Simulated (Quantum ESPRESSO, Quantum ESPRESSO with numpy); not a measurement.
## NaF (Villiaumite): Seebeck coefficient, 900 K against p-type doping, fitted and tested on a withheld row

System: NaF (Villiaumite), 1 Na and 1 F in the cell, space group Fm-3m. Cell as run: a = 3.281, b = 3.281, c = 3.281 Å, angles 60.0, 60.0, 60.0°, 2 atoms. From the study “NaF (Villiaumite): band edges, effective masses and transport”.

Method: DFT PBEsol, scalar-relativistic, plane waves, PseudoDojo norm-conserving pseudopotentials (Quantum ESPRESSO 7.5). Settings shared by all rows: cutoff 88 Ry. Semilocal functionals usually give gaps that are too small, and light masses that are too light along with them. Without spin–orbit coupling the valence top is threefold; the coupling would split off one band and change the heavy-hole masses.

Mean of the diagonal.

The table, with one value held back:

```csv
p-type doping (cm⁻³),"Seebeck coefficient, 900 K (μV/K)"
1.000e17,1178.1
1.000e18,979.6
3.000e18,885.0
1.000e19,781.2
3.000e19,686.6
1.000e20,582.9
3.000e20,?
1.000e21,385.8
```

**Question.** Fit the rows given and predict the Seebeck coefficient, 900 K at p-type doping = 3.000e20 cm⁻³.

**Law.** For a non-degenerate semiconductor the Seebeck coefficient moves by (k/e) ln 10 = 198 μV/K for each decade of carriers, a straight line in log10 n. Only rows with |S| over 200 μV/K (a picked bound, near the onset of degeneracy) and past any maximum of |S| are used. In symbols, S = c0 + c1 log10 n, with Seebeck coefficient, 900 K in μV/K.

**Fit.** Least squares on 7 rows: the means are 18.9934 for log10 n and 782.743 for the value; the sums about the means are Sxx = 10.5008 and Sxy = -2080.64. So c1 = Sxy/Sxx = -198.142 and c0 = 782.743 − c1 × 18.9934 = 4546.14.

```
p-type doping (cm⁻³)  log10 n  computed      fit  computed − fit
            1.000e17       17    1178.1  1177.73            0.37
            1.000e18       18     979.6   979.58            0.02
            3.000e18   18.477     885.0   885.07           -0.07
            1.000e19       19     781.2   781.44           -0.24
            3.000e19   19.477     686.6   686.93           -0.33
            1.000e20       20     582.9   583.30           -0.40
            1.000e21       21     385.8   385.16            0.64
```

The slope is -198 μV/K a decade, 100 % of the non-degenerate 198.

**Prediction.** At p-type doping = 3.000e20 cm⁻³, log10 n = 20.477, so the law predicts 488.79 μV/K. The computed value is 488.5 μV/K, 0.29 below the prediction (0.1 % of it). The row lies between fitted rows, so this is an interpolation. The miss is about equal to the rms residual of the fit, 0.36.

Measured cost of this study's runs, whether or not they are used above (Quantum ESPRESSO's pw.x, PBEsol, NaF, 2 atoms, cutoff 88 Ry), all on 4 MPI ranks of Arm Neoverse V1, shared host:

| run | k-mesh | dense mesh | wall time |
| --- | --- | --- | --- |
| SCF | 6×6×6 | – | 2.5 s |
| SCF | 8×8×8 | – | 4.4 s |
| states at fixed density | 24×24×24 | 24×24×24 | 29 s |
| bands at fixed density | – | – | 8.8 s |

Each time is that of one step. Some steps read the files of earlier runs, which need not all be listed here.

[Launcher and loader lines and one remark on files are left out of these logs.]

[Logs are printed without paths, hosts, clocks, repeated set-up lines and the standing remarks that a program may print on its own settings, such as how far it seeks lower states.]

[Hosts, paths, dates, database ids (printed as entryN), source tags and the programs' standing remarks are cut or masked in the printed files.]
